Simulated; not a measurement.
## MoS2: what the settings do to the optical spectrum

Aim: to see which settings the spectrum of MoS2 depends on, and what each costs.

Calculated with an electronic-structure code; DFT, PBE, plane-wave PAW, default files, scalar-relativistic, independent-particle optical response without local fields.

**1. Starting point**

The cell holds 3 atoms: 1 Mo and 2 S. Cell: a = 3.169 Å, b = 3.169 Å, c = 30.061 Å, α = 90.0°, β = 90.0°, γ = 120.0°. It derives from MoS2. One layer cut from layered MoS2. Vacuum lies along c. The height across the vacuum is the one that the program set for its solve, not the one typed.

**2. Relaxation**

Spectra hang on bond lengths, so the cell is first brought to its minimum.

This step: DFT, PBE, plane-wave PAW, default files, scalar-relativistic, relaxation.

File input.yaml:

```yaml
crystal:
  lattice:
    - [3.169, 0.0, 0.0]
    - [-1.5845, 2.7444345, 0.0]
    - [0.0, 0.0, 19.130296]
  atoms:
    - { symbol: Mo, position: [0.0, 0.0, 0.5] }
    - { symbol: S, position: [0.66666667, 0.33333333, 0.41818485] }
    - { symbol: S, position: [0.66666667, 0.33333333, 0.58181515] }
  periodic: [true, true, false]
kpoints:
  mp_grid: { grid: [10, 10, 1] }
scf:
  occupations: { method: fermi_dirac, width: 0.05 }
hamiltonian:
  xc: pbe
  pseudopotentials: { kind: paw }
output:
  forces: true
  stress: true
relax:
  f_tol: 0.02
  max_steps: 50
  cell: {}
```

Launch:

```bash
> dft run input.yaml --threads 4 --pin off --max-ram 8192MiB --backend cpu --events-out ev --progress --plain --runs-dir out
```

Numbers of over 12 decimals in the logs are rounded to 6 here.

Log:

```text
[...]
F+E_penalty+E_count = -6762.81605587 eV   max|allowed force component| = 3.055e-4 eV/Å   (the final SCF, on the basis selected at the relaxed cell)
  cell:  # Å, volume = 264.0378 Å³
    - [3.184703, 0.0, 0.0]
    - [-1.592352, 2.758034, 0.0]
    - [0.0, 0.0, 30.060592]
  atoms:
    - { symbol: Mo, position: [-2.4671622953265834e-17, -4.934324549294137e-17, 0.318196] }
    - { symbol: S, position: [0.666667, 0.333333, 0.266211] }
    - { symbol: S, position: [0.666667, 0.333333, 0.370180] }
[key lines of the parts left out:]
SCF converged after 7 iterations
Free energy (F): -6762.816056 eV
Fermi energy:    -5.065393 eV
P = ½ c Tr σ = -0.0020 N/m
```

Wall time 6.2 s (4 threads of Arm Neoverse V2, shared host); peak memory 0.49 GiB.

With the open boundary the program solves in a cell lengthened to 30.1 Å along the normal; volumes below are of that cell.

The steps of the relaxation:

| step | energy less that of the first step (eV) | largest force component (eV/Å) | volume (Å³) |
| --- | --- | --- | --- |
| 1 | 0.0000 | 0.0516 | 261.44 |
| 2 | -0.0019 | 0.0496 | 264.80 |
| 3 | -0.0022 | 0.0263 | 264.04 |
| 4 | -0.0023 | 0.0003 | 264.04 |
| 5* | -0.0023 | 0.0003 | 264.04 |

Relaxation steps marked * repeat the geometry before them on a plane-wave basis chosen anew for their cell, so energy and pressure can jump there.

The run keeps the 12 symmetry operations that it works with, so distortions that break them were not tested.

| cell as run | before | after | change |
| --- | --- | --- | --- |
| a (Å) | 3.169 | 3.185 | +0.5 % |
| b (Å) | 3.169 | 3.185 | +0.5 % |

The relaxed structure:

```cif
data_structure
_symmetry_space_group_name_H-M 'P 1'
_symmetry_Int_Tables_number 1
_cell_length_a 3.1847
_cell_length_b 3.1847
_cell_length_c 30.0606
_cell_angle_alpha 90.000
_cell_angle_beta 90.000
_cell_angle_gamma 120.000
_cell_volume 264.04
loop_
_atom_site_label
_atom_site_type_symbol
_atom_site_fract_x
_atom_site_fract_y
_atom_site_fract_z
_atom_site_occupancy
Mo1 Mo 0.00000 0.00000 0.31820 1
S2 S 0.66667 0.33333 0.26621 1
S3 S 0.66667 0.33333 0.37018 1
```

The relaxation ends with a largest force component of 3.0e-4 eV/Å.

**3. Spectrum**

With the density converged, the vertical transitions are summed over the zone.

This step: DFT, PBE, plane-wave PAW, default files, scalar-relativistic, independent-particle optical response without local fields.

File input.yaml:

```yaml
crystal:
  lattice:
    - [3.1847031989, 0.0, 0.0]
    - [-1.5923515995, 2.7580338738, 0.0]
    - [0.0, 0.0, 18.13]
  atoms:
    - { symbol: Mo, position: [0.0, 0.0, 0.5] }
    - { symbol: S, position: [0.6666666667, 0.3333333333, 0.4138068127] }
    - { symbol: S, position: [0.6666666667, 0.3333333333, 0.5861931873] }
kpoints:
  mp_grid: { grid: [10, 10, 1] }
scf:
  occupations: { method: fixed }
hamiltonian:
  xc: pbe
  pseudopotentials: { kind: paw }
output:
  optics:
    e_range: [0, 20]
    de: 0.05
    sigma: 0.15
    nscf_kmesh: { grid: [18, 18, 1] }
    bands: { spectra_wanted_up_to: 20 }
```

Log:

```text
[...]
Crystal: 3 atoms, lattice volume = 159.245 Å³
Basis set: ecut = 420 eV, 3121 PW (Γ)
Bands: 17, of which v1, the nominal top of the filled ones, is band 13 counted from 1 (12 counted from 0)
[...]
k-points: 14 of 100 (time reversal used)
[...]
SCF 1 converged in 9 iterations: F = -6762.816223 eV  dr2 = 3.95e-12
[...]
SCF converged after 9 iterations
Free energy (F): -6762.816223 eV
[...]
Fermi energy:    -0.496954 eV
[...]
(head of the table of spectra)
# eps_inf(xx yy zz) = 6.087236 6.087236 3.510694
# eps_inf_bands = all
# eps_inf_summed_bands(xx yy zz) = 6.074943 6.074943 3.499616
# eps_inf_completed(xx yy zz) = 6.087236 6.087236 3.510694
# k_sum = mesh_cells
# eps2_relative_error = 0.0005
# eps_inf_relative_error = 0.0038
# f_sum_n_eff(xx yy zz) = 20.546983 20.546983 20.711360 of n_electrons = 26.000000
# f_sum_n_eff_momentum_only(xx yy zz) = 22.069768 22.069768 22.143258
# n_bands = 67
# n_bands_set_by = photon_energy
# valid_up_to_ev = 26.874730
# evaluated_top_ev = 91.050000
# all_electron_strengths = true
# band_completion = completed
# lanczos_steps = 7
# wanted_up_to_ev = 20.000000
# change_inside_cells = 0.0010 (estimated)
```

Elapsed: 24 s, on 4 threads; peak memory 1 GiB; 93 s of CPU time.

Read-outs, printed or worked out from the files:

```
static polarisability along x                         : 7.340 Å
onset (0.5 % absorbance, or the direct gap if higher) : 1.675 eV
strongest absorbance peak                             : 2.838 eV
peak absorbance                                       : 27.34 %
least direct gap on the mesh                          : 1.675 eV
bands summed                                          : 67
spectra valid up to                                   : 26.87 eV
program's estimate of the k-sum error in Im epsilon   : 0.05 %
electrons in the f-sum                                : 20.55
```

The absorbance of the free sheet, E ∥ x or y has structure finer than the step of the table below, so its rows give means over 0.5 eV, whole bins alone (the curve runs from 0 to 20 eV). Peaks (eV: height): 2.85: 27.3, 4.35: 18.2, 6.25: 15.4, 10.75: 18.0.

Table of absorbance of the free sheet, E ∥ x or y by photon energy; means over each step:

| photon energy (eV) | absorbance of the free sheet, E ∥ x or y (%) |
| --- | --- |
| 1.0 | 0 |
| 1.5 | 0.809 |
| 2.0 | 4.52 |
| 2.5 | 13.4 |
| 3.0 | 20.0 |
| 3.5 | 14.8 |
| 4.0 | 15.2 |
| 4.5 | 16.6 |
| 5.0 | 15.3 |
| 5.5 | 12.8 |
| 6.0 | 14.8 |
| 6.5 | 11.3 |
| 7.0 | 8.87 |
| 7.5 | 8.79 |
| 8.0 | 4.90 |
| 8.5 | 4.48 |
| 9.0 | 8.08 |
| 9.5 | 9.25 |
| 10.0 | 11.8 |
| 10.5 | 17.0 |
| 11.0 | 16.1 |
| 11.5 | 12.4 |
| 12.0 | 12.8 |
| 12.5 | 11.0 |
| 13.0 | 10.2 |
| 13.5 | 9.79 |
| 14.0 | 8.96 |
| 14.5 | 7.75 |
| 15.0 | 7.77 |
| 15.5 | 6.53 |
| 16.0 | 5.66 |
| 16.5 | 4.54 |
| 17.0 | 3.74 |
| 17.5 | 3.75 |
| 18.0 | 3.18 |
| 18.5 | 2.58 |
| 19.0 | 1.89 |
| 19.5 | 1.66 |

**4. Spin-orbit coupling**

Spin-orbit coupling splits p, d and f bands, most on heavy atoms, and doubles the states to solve for.

This step: DFT, PBE, plane-wave PAW, default files, with spin-orbit coupling, independent-particle optical response without local fields.

Changes to input.yaml since step 3:

```diff
@@ -15,3 +15,6 @@
   xc: pbe
-  pseudopotentials: { kind: paw }
+  pseudopotentials: { kind: paw_fr }
+magnetization:
+  noncollinear: true
+  spin_orbit: true
 output:
```

Log:

```text
[...]
Crystal: 3 atoms, lattice volume = 159.245 Å³
Basis set: ecut = 420 eV, 3121 PW (Γ)
Bands: 34, of which v1, the nominal top of the filled ones, is band 26 counted from 1 (25 counted from 0)
[...]
k-points: 14 of 100 (time reversal used)
[...]
SCF 1 converged in 11 iterations: F = -6763.994702 eV  dr2 = 8.91e-13
[...]
SCF converged after 11 iterations
Magnetization: |M| = 0.0000 μB,  M = (+0.0000, +0.0000, +0.0000) μB
[...]
Free energy (F): -6763.994702 eV
[...]
Fermi energy:    -0.491689 eV
[...]
(head of the table of spectra)
# eps_inf(xx yy zz) = 6.092768 6.092768 3.511189
# eps_inf_bands = all
# eps_inf_summed_bands(xx yy zz) = 6.080338 6.080338 3.499957
# eps_inf_completed(xx yy zz) = 6.092768 6.092768 3.511189
# k_sum = mesh_cells
# eps2_relative_error = 0.0004
# eps_inf_relative_error = 0.0038
# f_sum_n_eff(xx yy zz) = 20.531397 20.531397 20.693973 of n_electrons = 26.000000
# f_sum_n_eff_momentum_only(xx yy zz) = 22.057635 22.057635 22.128765
# n_bands = 133
# n_bands_set_by = photon_energy
# valid_up_to_ev = 26.869445
# evaluated_top_ev = 91.000000
# all_electron_strengths = true
# band_completion = completed
# lanczos_steps = 7
# wanted_up_to_ev = 20.000000
# change_inside_cells = 0.0010 (estimated)
```

Elapsed: 2.9 min, on 4 threads; peak memory 2.1 GiB.

This step gave:

| Property | Result |
| --- | --- |
| static polarisability along x | 7.348 Å |
| onset (0.5 % absorbance, or the direct gap if higher) | 1.596 eV |
| strongest absorbance peak | 2.835 eV |
| peak absorbance | 26.15 % |
| least direct gap on the mesh | 1.596 eV |
| bands summed | 133 |
| program's estimate of the k-sum error in Im epsilon | 0.04 % |
| electrons in the f-sum | 20.53 |

The absorbance of the free sheet has structure finer than the step of the table below, so its rows give means over 0.5 eV, whole bins alone (the curve runs from 0 to 20 eV). Peaks (eV: height): base run 2.85: 27.3, 4.35: 18.2, 6.25: 15.4, 10.75: 18.0; spin-orbit coupling 2.85: 26.1, 4.35: 18.0, 6.25: 15.3, 10.75: 17.8.

The runs together. The absorbance of the free sheet by photon energy; means over each step:

| photon energy (eV) | base run (%) | spin-orbit coupling (%) |
| --- | --- | --- |
| 1.0 | 0 | 6.9e-5 |
| 1.5 | 0.809 | 0.901 |
| 2.0 | 4.52 | 4.44 |
| 2.5 | 13.4 | 13.7 |
| 3.0 | 20.0 | 19.8 |
| 3.5 | 14.8 | 14.6 |
| 4.0 | 15.2 | 15.2 |
| 4.5 | 16.6 | 16.6 |
| 5.0 | 15.3 | 15.3 |
| 5.5 | 12.8 | 12.9 |
| 6.0 | 14.8 | 14.7 |
| 6.5 | 11.3 | 11.3 |
| 7.0 | 8.87 | 8.85 |
| 7.5 | 8.79 | 8.78 |
| 8.0 | 4.90 | 4.99 |
| 8.5 | 4.48 | 4.55 |
| 9.0 | 8.08 | 8.05 |
| 9.5 | 9.25 | 9.27 |
| 10.0 | 11.8 | 11.7 |
| 10.5 | 17.0 | 17.0 |
| 11.0 | 16.1 | 16.1 |
| 11.5 | 12.4 | 12.4 |
| 12.0 | 12.8 | 12.8 |
| 12.5 | 11.0 | 11.0 |
| 13.0 | 10.2 | 10.2 |
| 13.5 | 9.79 | 9.81 |
| 14.0 | 8.96 | 8.95 |
| 14.5 | 7.75 | 7.77 |
| 15.0 | 7.77 | 7.75 |
| 15.5 | 6.53 | 6.54 |
| 16.0 | 5.66 | 5.67 |
| 16.5 | 4.54 | 4.54 |
| 17.0 | 3.74 | 3.75 |
| 17.5 | 3.75 | 3.75 |
| 18.0 | 3.18 | 3.18 |
| 18.5 | 2.58 | 2.58 |
| 19.0 | 1.89 | 1.90 |
| 19.5 | 1.66 | 1.67 |

The static polarisability hardly moves (7.340 to 7.348 Å), the least direct gap goes from 1.68 to 1.60 eV, the onset goes from 1.68 to 1.60 eV and the strongest peak stays at 2.84 eV, at 7.1 times the base run's time.

**5. Functional r2SCAN**

The geometry of step 3 again, with the functional and the cutoff changed.

One rung up from the GGA: a meta-GGA.

This step: DFT, r2SCAN, plane-wave PAW, default files, scalar-relativistic, independent-particle optical response without local fields.

Changes to input.yaml since step 4:

```diff
@@ -14,7 +14,4 @@
 hamiltonian:
-  xc: pbe
-  pseudopotentials: { kind: paw_fr }
-magnetization:
-  noncollinear: true
-  spin_orbit: true
+  xc: r2scan
+  pseudopotentials: { kind: paw }
 output:
```

Total energies of two functionals don't compare. The cutoff isn't typed and follows the default for these files.

Log:

```text
[...]
Crystal: 3 atoms, lattice volume = 159.245 Å³
Basis set: ecut = 500 eV, 4057 PW (Γ), exchange–correlation on 96×96×540 points (64 copies of the dense FFT grid, shifted against one another)
Bands: 17, of which v1, the nominal top of the filled ones, is band 13 counted from 1 (12 counted from 0)
[...]
k-points: 14 of 100 (time reversal used)
[...]
SCF 1 converged in 11 iterations: F = -6782.118602 eV  dr2 = 8.20e-13
[...]
SCF converged after 11 iterations
Free energy (F): -6782.118602 eV
[...]
Fermi energy:    -0.664282 eV
[...]
(head of the table of spectra)
# eps_inf(xx yy zz) = 5.686932 5.686932 3.320692
# eps_inf_bands = all
# eps_inf_summed_bands(xx yy zz) = 5.674584 5.674584 3.309591
# eps_inf_completed(xx yy zz) = 5.686932 5.686932 3.320692
# k_sum = mesh_cells
# eps2_relative_error = 0.0005
# eps_inf_relative_error = 0.0038
# f_sum_n_eff(xx yy zz) = 21.464625 21.464625 21.656524 of n_electrons = 26.000000
# f_sum_n_eff_momentum_only(xx yy zz) = 20.917879 20.917879 20.990022
# n_bands = 66
# n_bands_set_by = photon_energy
# valid_up_to_ev = 27.363537
# evaluated_top_ev = 93.450000
# all_electron_strengths = true
# band_completion = completed
# lanczos_steps = 7
# wanted_up_to_ev = 20.000000
# change_inside_cells = 0.0011 (estimated)
```

The job ended after 45 s (4 threads; peak memory 1.3 GiB; 2.9 min of CPU time).

This step gave:

| Property | Result |
| --- | --- |
| static polarisability along x | 6.762 Å |
| onset (0.5 % absorbance, or the direct gap if higher) | 1.779 eV |
| strongest absorbance peak | 3.012 eV |
| peak absorbance | 28.28 % |
| least direct gap on the mesh | 1.779 eV |
| bands summed | 66 |
| spectra valid up to | 27.36 eV |
| program's estimate of the k-sum error in Im epsilon | 0.05 % |
| electrons in the f-sum | 21.46 |

The absorbance of the free sheet has structure finer than the step of the table below, so its rows give means over 1 eV, whole bins alone (the curve runs from 0 to 20 eV). Peaks (eV: height): base run 2.9: 27.3, 4.3: 18.2, 6.2: 15.4, 10.8: 18.0; functional r2SCAN 3.0: 28.2, 4.7: 18.0, 6.5: 15.7, 11.5: 17.6.

The runs together. Absorbance of the free sheet against photon energy; means over each step:

| photon energy (eV) | base run (%) | functional r2SCAN (%) |
| --- | --- | --- |
| 1 | 0.00986 | 6.7e-4 |
| 2 | 4.47 | 3.48 |
| 3 | 18.2 | 17.2 |
| 4 | 16.0 | 14.1 |
| 5 | 14.7 | 15.9 |
| 6 | 14.0 | 13.9 |
| 7 | 8.93 | 10.5 |
| 8 | 5.73 | 7.63 |
| 9 | 7.54 | 4.10 |
| 10 | 12.4 | 9.21 |
| 11 | 15.7 | 15.1 |
| 12 | 12.2 | 14.8 |
| 13 | 10.2 | 12.2 |
| 14 | 8.87 | 10.4 |
| 15 | 7.40 | 8.81 |
| 16 | 5.63 | 7.35 |
| 17 | 3.85 | 5.51 |
| 18 | 3.21 | 3.87 |
| 19 | 2.00 | 3.29 |

The static polarisability goes from 7.34 to 6.76 Å, the least direct gap goes from 1.68 to 1.78 eV, the onset goes from 1.68 to 1.78 eV and the strongest peak goes from 2.84 to 3.01 eV, at 1.9 times the base run's time.

**6. The ladder**

Times are for 4 threads of Arm Neoverse V2, shared host. Results by setting:

| no. | run | static polarisability along x (Å) | onset (0.5 % absorbance, or the direct gap if higher) (eV) | strongest absorbance peak (eV) | time | memory (GiB) |
| --- | --- | --- | --- | --- | --- | --- |
| 1 | spectrum | 7.340 | 1.675 | 2.838 | 24 s | 1.0 |
| 2 | spin-orbit coupling | 7.348 | 1.596 | 2.835 | 2.9 min | 2.1 |
| 3 | functional r2SCAN | 6.762 | 1.779 | 3.012 | 45 s | 1.3 |

**7. What came out**

```json
{
 "static polarisability along x": "7.34 Å",
 "onset (0.5 % absorbance, or the direct gap if higher)": "1.68 eV",
 "strongest absorbance peak": "2.84 eV",
 "peak absorbance": "27.3 %"
}
```

**Reading.** The static polarisability moves most in “functional r2SCAN” (-8 %). It changes by under 1 % in “spin-orbit coupling”. Lines 0.15 eV wide carry a tail of absorption under the direct gap, past the threshold already at 1.55 eV. Across the runs of step 6 the static polarisability along x runs from 6.76 Å (functional r2SCAN) to 7.35 Å (spin-orbit coupling), while the wall time spans a factor of 7.1. Excitons and phonon-assisted transitions are missing, and so are local fields; PBE gaps are as a rule too small, which pulls the onset down and the polarisability up. In the base run ε includes the program's bounded estimate of what the bands above those summed add. In the base run the cell is 18.1 Å high, and the in-plane polarisability is (ε − 1) times that height over 4π; a run in another cell uses its own height.

[Logs are printed without paths, hosts, clocks, repeated set-up lines and the standing remarks that a program may print on its own settings, such as how far it seeks lower states.]

[Hosts, paths, dates, database ids (printed as entryN), source tags and the programs' standing remarks are cut or masked in the printed files.]
